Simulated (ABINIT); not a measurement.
# Beyond one shot: Rb2Te (Fm-3m)

How far does self-consistency move the gap of Rb2Te (Fm-3m)?

Main program and level: ABINIT 10.8.3; LDA and many-body steps on it, plane waves.

### Step 1. Set-up

It takes space group Fm-3m (No. 225, cubic). The conventional cell has a = 8.562 Å, b = 8.562 Å, c = 8.562 Å, α = 90.00°, β = 90.00°, γ = 90.00°. Rb has 4 Te at 3.71 Å nearest. Nearest to Te lie 8 Rb at 3.71 Å. Farther neighbours and most contacts between anions are not listed.

The cell and positions are those that the Materials Project relaxed with its own functionals (PBE, PBE+U or r2SCAN), kept fixed. Spin-orbit coupling is left out unless a step names it.

### Step 2. Empty states on the mesh, 2×2×2 mesh, 182 bands

This step: ABINIT 10.8.3; DFT, LDA, plane waves, norm-conserving pseudopotentials.

The sums over transitions need many empty states on a uniform mesh; this step solves for them.

Input file run.abi:

```
acell 3*1.0 Angstrom
rprim 
  0.000000000000 4.281104429000 4.281104429000
  4.281104429000 0.000000000000 4.281104429000
  4.281104429000 4.281104429000 -0.000000000000
ntypat 2
znucl 37 52
natom 3
typat 1 1 2
xred 
  0.250000000000 0.250000000000 0.250000000000
  0.750000000000 0.750000000000 0.750000000000
  0.000000000000 0.000000000000 0.000000000000
pp_dirpath "pseudos"
pseudos "Rb.upf, Te.upf"
ecut 39
ngkpt 2 2 2
nshiftk 1
shiftk 0 0 0
kptopt 1
chksymbreak 0
iscf -2
irdden 1
istwfk *1
nband 182
nbdbuf 16
tolwfr 1e-09
nstep 60
prtvol 0
indata_prefix "in"
outdata_prefix "out"
tmpdata_prefix "tmp"
```

Run with:

```sh
> OMP_NUM_THREADS=1 mpirun -n 8 abinit run.abi > log
```

Numbers of over 12 decimals in the logs are rounded to 6 here.

The program printed:

```text
.Version 10.8.3 of ABINIT. v10.8.2 released Aug 2026.

 Symmetries : space group Fm -3 m (#225); Bravais cF (face-center cubic)
[... echo of the input left out ...]
== DATASET  1 ==================================================================
-   mpi_nproc: 8, omp_nthreads: 1 (-1 if OMP is not activated)
-    --> not optimal distribution: autoparal keyword recommended in input file <--

--- !DatasetInfo
iteration_state: {dtset: 1, }
dimensions: {natom: 3, nkpt: 3, mband: 182, nsppol: 1, nspinor: 1, nspden: 1, mpw: 12339, }
cutoff_energies: {ecut:  39.0, pawecutdg:  -1.0, }
[...]
1.83346    1.83346    1.83346    1.87757    1.87757    1.87757    1.88342    1.88342
   1.88342    1.92062    1.92062    1.92225    1.92225    1.92225    1.94546    1.94546
   1.94546    2.01440    2.01441    2.01444    2.02549    2.07442
 prteigrs : prtvol=0 or 1, do not print more k-points.

== END DATASET(S) ==============================================================
================================================================================

 -outvars: echo values of variables after computation  --------
            nband         182
             nkpt           3
          spgroup         225
 [... the other variables as echoed above ...]

 Calculation completed.
```

It took 3 min on 8 MPI ranks of Arm Neoverse N1, shared host; peak memory 0.84 GiB; 24 min of CPU time.

This step gave:

- gap: 1.648 eV
- k of the valence top: 0.5, 0.5, 0
- k of the conduction bottom: 0, 0, 0
- least direct gap: 1.851 eV
- k points computed: 3
- lowest point of the top converged band, above the valence top: 50.7098 eV

On this mesh the gap is 1.648 eV.

The density comes from a self-consistent run that is not shown.

### Step 3. Screening, 2×2×2 mesh, 166 bands, screening to 106.1 eV

The RPA dielectric matrix is built and inverted for each q.

This step: RPA screening on LDA, plane waves, norm-conserving pseudopotentials.

run.abi: that of step 2 with these lines changed.

```diff
@@ -21,10 +21,11 @@
 chksymbreak 0
-iscf -2
-irdden 1
 istwfk *1
-nband 182
-nbdbuf 16
-tolwfr 1e-09
-nstep 60
-prtvol 0
+occopt 1
+irdwfk 1
+optdriver 3
+nband 166
+ecuteps 3.9
+inclvkb 2
+awtr 1
+symchi 1
 indata_prefix "in"
```

The program printed:

```text
.Version 10.8.3 of ABINIT. v10.8.2 released Aug 2026.

 Symmetries : space group Fm -3 m (#225); Bravais cF (face-center cubic)
[... echo of the input left out ...]
== DATASET  1 ==================================================================
-   mpi_nproc: 8, omp_nthreads: 1 (-1 if OMP is not activated)

--- !DatasetInfo
iteration_state: {dtset: 1, }
dimensions: {natom: 3, nkpt: 3, mband: 166, nsppol: 1, nspinor: 1, nspden: 1, mpw: 12339, }
cutoff_energies: {ecut:  39.0, pawecutdg:  -1.0, }
electrons: {nelect:   4.20000000E+01, charge:   0.00000000E+00, occopt:   1.00000000E+00, tsmear:   1.00000000E-02, }

 SCREENING: Calculation of the susceptibility and dielectric matrices

 Based on a program developped by R.W. Godby, V. Olevano, G. Onida, and L. Reining.
 Incorporated in ABINIT by V. Olevano, G.-M. Rignanese, and M. Torrent.
.Using double precision arithmetic ; gwpc =  8

[... cell and pseudopotentials left out ...]
--------------------------------------------------------------------------------

 ==== K-mesh for the wavefunctions ====
 Number of points in the irreducible wedge :     3
[... list of points left out ...]
 Together with 48 symmetry operations and time-reversal symmetry
 yields     8 points in the full Brillouin Zone.

 ==== Q-mesh for the screening function ====
 Number of points in the irreducible wedge :     3
[... list of points left out ...]
 Together with 48 symmetry operations and time-reversal symmetry
 yields     8 points in the full Brillouin Zone.

 setmesh: FFT mesh size selected  =    45x   45x   45
          total number of points  =        91125

 vcoul_init : cutoff-mode = AUXILIARY_FUNCTION
 q-points for optical limit:   1
     1)      0.000010    0.000020    0.000030

- screening: taking advantage of time-reversal symmetry
- Maximum band index for partially occupied states nbvw = 21
- Remaining bands to be divided among processors   nbcw = 145
- Number of bands treated by each node ~18

 Number of electrons calculated from density =   42.0000; Expected =   42.0000
 average of density, n =  0.039660
 r_s =    1.8191
 omega_plasma =   19.2103 [eV]

 calculating chi0 at frequencies [eV] :
  1    0.000000E+00    0.000000E+00
  2    0.000000E+00    1.921026E+01

--------------------------------------------------------------------------------
  q-point number  1        q = ( 0.000000, 0.000000, 0.000000) [r.l.u.]
--------------------------------------------------------------------------------
[... chi0 elements left out ...]
 For q-point:  0.000010 0.000020 0.000030
  dielectric constant =   4.5682
  dielectric constant without local fields =   5.7203

  Average fulfillment of the sum rule on Im[epsilon] for q-point    1 :     60.25  [%]
[... wings left out ...]
  q-point number  2        q = ( 0.500000, 0.000000, 0.000000) [r.l.u.]
--------------------------------------------------------------------------------
[... chi0 elements left out ...]
  Average fulfillment of the sum rule on Im[epsilon] for q-point    2 :     64.68  [%]

 [... 1 further q-points ...]
```

Elapsed: 38 s, on 8 MPI ranks; peak memory 2.8 GiB.

Numbers from this step:

| Property | Result |
| --- | --- |
| ε∞ with local fields, on this mesh, along the program's q direction | 4.568 |
| the same without local fields | 5.720 |
| plasma frequency | 19.21 eV |
| plane waves in the screening matrix | 387 |

Local fields lower ε∞ by 20 %. On a Γ-centred mesh this coarse the value itself is usually too large, while a short band sum pulls it down.

### Step 4. G0W0

The self-energy is evaluated for the states that the input lists, and the levels follow from it, in one-shot runs by the linearised quasiparticle equation.

This step: G0W0 on LDA, plane waves, norm-conserving pseudopotentials.

run.abi: that of step 3 with these lines changed.

```diff
@@ -24,8 +24,17 @@
 irdwfk 1
-optdriver 3
+optdriver 4
 nband 166
+gwcalctyp 0
+ecutsigx 39
+symsigma 1
+nkptgw 2
+kptgw 
+  0.5000000000 0.5000000000 0.0000000000
+  0.0000000000 0.0000000000 0.0000000000
+bdgw 
+  20 23
+  19 24
 ecuteps 3.9
-inclvkb 2
-awtr 1
-symchi 1
+irdscr 1
+ppmodel 1
 indata_prefix "in"
```

The program printed:

```text
.Version 10.8.3 of ABINIT. v10.8.2 released Aug 2026.

 Symmetries : space group Fm -3 m (#225); Bravais cF (face-center cubic)
[... echo of the input left out ...]
== DATASET  1 ==================================================================
-   mpi_nproc: 8, omp_nthreads: 1 (-1 if OMP is not activated)

--- !DatasetInfo
iteration_state: {dtset: 1, }
dimensions: {natom: 3, nkpt: 3, mband: 166, nsppol: 1, nspinor: 1, nspden: 1, mpw: 12339, }
cutoff_energies: {ecut:  39.0, pawecutdg:  -1.0, }
electrons: {nelect:   4.20000000E+01, charge:   0.00000000E+00, occopt:   1.00000000E+00, tsmear:   1.00000000E-02, }

 SIGMA: Calculation of the GW corrections

 Based on a program developped by R.W. Godby, V. Olevano, G. Onida, and L. Reining.
 Incorporated in ABINIT by V. Olevano, G.-M. Rignanese, and M. Torrent.
.Using double precision arithmetic ; gwpc =  8

[... cell and pseudopotentials left out ...]
--------------------------------------------------------------------------------

 ==== K-mesh for the wavefunctions ====
 Number of points in the irreducible wedge :     3
[... list of points left out ...]
 Together with 48 symmetry operations and time-reversal symmetry
 yields     8 points in the full Brillouin Zone.

 ==== Q-mesh for screening function ====
 Number of points in the irreducible wedge :     3
[... list of points left out ...]
 Together with 48 symmetry operations and time-reversal symmetry
 yields     8 points in the full Brillouin Zone.

 vcoul_init : cutoff-mode = AUXILIARY_FUNCTION
 q-points for optical limit:   1
     1)      0.000010    0.000020    0.000030
 setmesh: FFT mesh size selected  =    72x   72x   72
          total number of points  =       373248

 Number of electrons calculated from density =   42.0000; Expected =   42.0000
 average of density, n =  0.039660
 r_s =    1.8191
 omega_plasma =   19.2103 [eV]

 === KS Band Gaps ===
  >>>> For spin  1
   Minimum direct gap =   1.8515 [eV], located at k-point      :   0.0000  0.0000  0.0000
   Fundamental gap    =   1.6480 [eV], Top of valence bands at :   0.5000  0.5000  0.0000
                                       Bottom of conduction at :   0.0000  0.0000  0.0000
 SIGMA fundamental parameters:
 PLASMON POLE MODEL  1
 number of plane-waves for SigmaX                12339
 number of plane-waves for SigmaC and W            387
 number of plane-waves for wavefunctions         12339
 number of bands                                   166
 number of independent spin polarizations            1
 number of spinorial components                      1
 number of k-points in IBZ                           3
 number of q-points in IBZ                           3
 number of symmetry operations                      48
 number of k-points in BZ                            8
 number of q-points in BZ                            8
 number of frequencies for dSigma/dE                 9
 frequency step for dSigma/dE [eV]                0.25
 number of omega for Sigma on real axis              0
 max omega for Sigma on real axis  [eV]           0.00
 zcut for avoiding poles [eV]                     0.10

 EPSILON^-1 parameters (SCR file):
 dimension of the eps^-1 matrix on file            387
 dimension of the eps^-1 matrix used               387
 number of plane-waves for wavefunctions         12339
 number of bands                                   166
 number of q-points in IBZ                           3
 number of frequencies                               2
 number of real frequencies                          1
 number of imag frequencies                          1

 matrix elements of self-energy operator (all in [eV])

 Perturbative Calculation

--- !SelfEnergy_ee
iteration_state: {dtset: 1, }
kpoint     : [   0.500,    0.500,    0.000, ]
spin       : 1
KS_gap     :    2.845
QP_gap     :    3.921
Delta_QP_KS:    1.076
data: !SigmaeeData |
     Band     E0 <VxcDFT>   SigX SigC(E0)      Z dSigC/dE  Sig(E)    E-E0       E
       20   0.338 -11.563 -13.529   1.310   0.790  -0.265 -12.081  -0.519  -0.180
       21   0.338 -11.563 -13.529   1.310   0.790  -0.265 -12.081  -0.519  -0.180
       22   3.183  -5.514  -2.124  -2.722   0.834  -0.199  -4.957   0.558   3.741
       23   4.109  -7.358  -3.084  -3.029   0.825  -0.213  -6.332   1.026   5.135

--- !SelfEnergy_ee
iteration_state: {dtset: 1, }
kpoint     : [   0.000,    0.000,    0.000, ]
spin       : 1
KS_gap     :    1.852
QP_gap     :    3.117
Delta_QP_KS:    1.265
data: !SigmaeeData |
     Band     E0 <VxcDFT>   SigX SigC(E0)      Z dSigC/dE  Sig(E)    E-E0       E
       19   0.135 -11.127 -13.066   1.284   0.790  -0.266 -11.644  -0.518  -0.383
       20   0.135 -11.127 -13.066   1.284   0.790  -0.266 -11.644  -0.518  -0.383
       21   0.135 -11.127 -13.066   1.284   0.790  -0.266 -11.644  -0.518  -0.383
       22   1.987  -6.487  -2.827  -2.762   0.832  -0.202  -5.740   0.748   2.734
       23   4.592  -7.471  -3.104  -3.023   0.824  -0.214  -6.364   1.108   5.699
       24   4.592  -7.471  -3.104  -3.023   0.824  -0.214  -6.364   1.108   5.699

== END DATASET(S) ==============================================================
================================================================================

 -outvars: echo values of variables after computation  --------
           etotal      0.0000000000E+00
            nband         166
             nkpt           3
          spgroup         225
 [... the other variables as echoed above ...]

 Calculation completed.
```

Run time: 21 s. Hardware: 8 MPI ranks; peak memory 2.5 GiB; 2.6 min of CPU time.

Numbers from this step:

* G0W0 gap on the points computed: 2.914 eV
* starting gap on the mesh: 1.648 eV
* k of the valence top: 0.5, 0.5, 0
* k of the conduction bottom: 0, 0, 0
* Z at the valence top: 0.79
* Z at the conduction bottom: 0.832
* least direct G0W0 gap on the computed points: 3.117 eV

The gap on the mesh goes from 1.65 eV to 2.91 eV, a correction of +1.27 eV.

### Step 5. evGW0, cycle 1

This step: evGW0 on LDA, plane waves, norm-conserving pseudopotentials.

run.abi: that of step 4 with these lines changed.

```diff
@@ -26,12 +26,14 @@
 nband 166
-gwcalctyp 0
+gwcalctyp 10
 ecutsigx 39
 symsigma 1
-nkptgw 2
+nkptgw 3
 kptgw 
+  0.0000000000 0.0000000000 0.0000000000
+  0.5000000000 0.0000000000 0.0000000000
   0.5000000000 0.5000000000 0.0000000000
-  0.0000000000 0.0000000000 0.0000000000
 bdgw 
-  20 23
-  19 24
+  12 27
+  12 27
+  12 27
 ecuteps 3.9
```

The program printed:

```text
.Version 10.8.3 of ABINIT. v10.8.2 released Aug 2026.

 Symmetries : space group Fm -3 m (#225); Bravais cF (face-center cubic)
[... echo of the input left out ...]
== DATASET  1 ==================================================================
-   mpi_nproc: 8, omp_nthreads: 1 (-1 if OMP is not activated)

--- !DatasetInfo
iteration_state: {dtset: 1, }
dimensions: {natom: 3, nkpt: 3, mband: 166, nsppol: 1, nspinor: 1, nspden: 1, mpw: 12339, }
cutoff_energies: {ecut:  39.0, pawecutdg:  -1.0, }
electrons: {nelect:   4.20000000E+01, charge:   0.00000000E+00, occopt:   1.00000000E+00, tsmear:   1.00000000E-02, }

 SIGMA: Calculation of the GW corrections

 Based on a program developped by R.W. Godby, V. Olevano, G. Onida, and L. Reining.
 Incorporated in ABINIT by V. Olevano, G.-M. Rignanese, and M. Torrent.
.Using double precision arithmetic ; gwpc =  8

[... cell and pseudopotentials left out ...]
--------------------------------------------------------------------------------

 ==== K-mesh for the wavefunctions ====
 Number of points in the irreducible wedge :     3
[... list of points left out ...]
 Together with 48 symmetry operations and time-reversal symmetry
 yields     8 points in the full Brillouin Zone.

 ==== Q-mesh for screening function ====
 Number of points in the irreducible wedge :     3
[... list of points left out ...]
 Together with 48 symmetry operations and time-reversal symmetry
 yields     8 points in the full Brillouin Zone.

 vcoul_init : cutoff-mode = AUXILIARY_FUNCTION
 q-points for optical limit:   1
     1)      0.000010    0.000020    0.000030
 setmesh: FFT mesh size selected  =    72x   72x   72
          total number of points  =       373248

 Number of electrons calculated from density =   42.0000; Expected =   42.0000
[...]
--- !SelfEnergy_ee
iteration_state: {dtset: 1, }
kpoint     : [   0.500,    0.000,    0.000, ]
spin       : 1
KS_gap     :    3.621
QP_gap     :    5.040
Delta_QP_KS:    1.419
data: !SigmaeeData |
     Band     E_DFT   <VxcDFT>   E(N-1)  <Hhartree>   SigX  SigC[E(N-1)]    Z     dSigC/dE  Sig[E(N)]  DeltaE  E(N)_pert E(N)_diago
[...]
--- !SelfEnergy_ee
iteration_state: {dtset: 1, }
kpoint     : [   0.500,    0.500,    0.000, ]
spin       : 1
KS_gap     :    2.845
QP_gap     :    3.921
Delta_QP_KS:    1.076
data: !SigmaeeData |
     Band     E_DFT   <VxcDFT>   E(N-1)  <Hhartree>   SigX  SigC[E(N-1)]    Z     dSigC/dE  Sig[E(N)]  DeltaE  E(N)_pert E(N)_diago
[...]
26     6.383    -6.903     6.383    13.285    -2.496    -3.252     0.814    -0.228    -5.963     0.940     7.323     7.537
       27     6.383    -6.903     6.383    13.285    -2.496    -3.252     0.814    -0.228    -5.963     0.940     7.323     7.537

 New Fermi energy :        4.716809E-02 Ha ,    1.283509E+00 eV

 === QP Band Gaps ===
  >>>> For spin  1
   Minimum direct gap =   3.4052 [eV], located at k-point      :   0.0000  0.0000  0.0000
   Fundamental gap    =   3.2023 [eV], Top of valence bands at :   0.5000  0.5000  0.0000
                                       Bottom of conduction at :   0.0000  0.0000  0.0000

 writing QP data on file : out_QPS

 Convergence of QP corrections
 >>>>> For spin  1 <<<<<
.  kptgw no:  1; Maximum DeltaE = (  -0.000  -0.000) for band index:  5
.  kptgw no:  2; Maximum DeltaE = (   0.137  -0.009) for band index:  2
.  kptgw no:  3; Maximum DeltaE = (   0.907  -0.000) for band index:  6

== END DATASET(S) ==============================================================
================================================================================

 -outvars: echo values of variables after computation  --------
           etotal      0.0000000000E+00
            nband         166
             nkpt           3
          spgroup         225
 [... the other variables as echoed above ...]

 Calculation completed.
```

Wall time 72 s (8 MPI ranks); peak memory 5.4 GiB; 9.4 min of CPU time.

This step gave:

* quasiparticle gap on the points computed: 3.203 eV
* gap of the density functional on the mesh: 1.648 eV
* k of the valence top: 0.5, 0.5, 0
* k of the conduction bottom: 0, 0, 0
* Z at the valence top: 0.79
* Z at the conduction bottom: 0.832
* least direct quasiparticle gap on the computed points: 3.405 eV

Against G0W0 in ABINIT (2×2×2 mesh, 166 bands, screening to 106.1 eV, Godby-Needs plasmon pole), the gap moves by +0.289 eV. This first cycle still uses the starting levels; it takes the full correction, at all points of the mesh, and its linearised value is 2.914 eV.

### Step 6. evGW0, cycle 2

The corrected levels of the last cycle go back in.

run.abi: that of step 5 with these lines changed.

```diff
@@ -41,2 +41,3 @@
 ppmodel 1
+irdqps 1
 indata_prefix "in"
```

The program printed:

```text
.Version 10.8.3 of ABINIT. v10.8.2 released Aug 2026.

 Symmetries : space group Fm -3 m (#225); Bravais cF (face-center cubic)
[... echo of the input left out ...]
== DATASET  1 ==================================================================
-   mpi_nproc: 8, omp_nthreads: 1 (-1 if OMP is not activated)

--- !DatasetInfo
iteration_state: {dtset: 1, }
dimensions: {natom: 3, nkpt: 3, mband: 166, nsppol: 1, nspinor: 1, nspden: 1, mpw: 12339, }
cutoff_energies: {ecut:  39.0, pawecutdg:  -1.0, }
[...]
Convergence of QP corrections
 >>>>> For spin  1 <<<<<
.  kptgw no:  1; Maximum DeltaE = (   0.000   0.000) for band index:  7
.  kptgw no:  2; Maximum DeltaE = (   0.085  -0.004) for band index: 15
.  kptgw no:  3; Maximum DeltaE = (   0.150  -0.006) for band index: 14

== END DATASET(S) ==============================================================
================================================================================

 -outvars: echo values of variables after computation  --------
           etotal      0.0000000000E+00
            nband         166
             nkpt           3
          spgroup         225
 [... the other variables as echoed above ...]

 Calculation completed.
```

The job ended after 66 s (8 MPI ranks; peak memory 5.4 GiB).

This step gave:

```yaml
quasiparticle_gap_on_the_points_computed: 3.088 eV
gap_of_the_density_functional_on_the_mesh: 1.648 eV
k_of_the_valence_top: 0.5, 0.5, 0
k_of_the_conduction_bottom: 0, 0, 0
least_direct_quasiparticle_gap_on_the_computed_points: 3.292 eV
```

Against the cycle before, the gap moves by −0.115 eV.

(Continued in part 2 of 3.)

[Paths, hosts, dates, memory and timing lines, banners, echoed tables and standing remarks are left out of the program output.]

[Logs are printed without paths, hosts, clocks, repeated set-up lines and the standing remarks that a program may print on its own settings, such as how far it seeks lower states.]

[Runs of the session that timed out or met a known fault of the program may be left out.]

[Hosts, paths, dates, database ids (printed as entryN), source tags and the programs' standing remarks are cut or masked in the printed files.]

[G0W0 gaps are taken among the corrected bands and points alone; a level outside them can change the order at an edge.]

[Where the unnamed code stands beside ABINIT at settings called matched, ABINIT's density can come from a denser mesh and the files from another edition; pairs whose starting gaps differed by over 0.03 eV were left out, so agreement reads better than it is.]
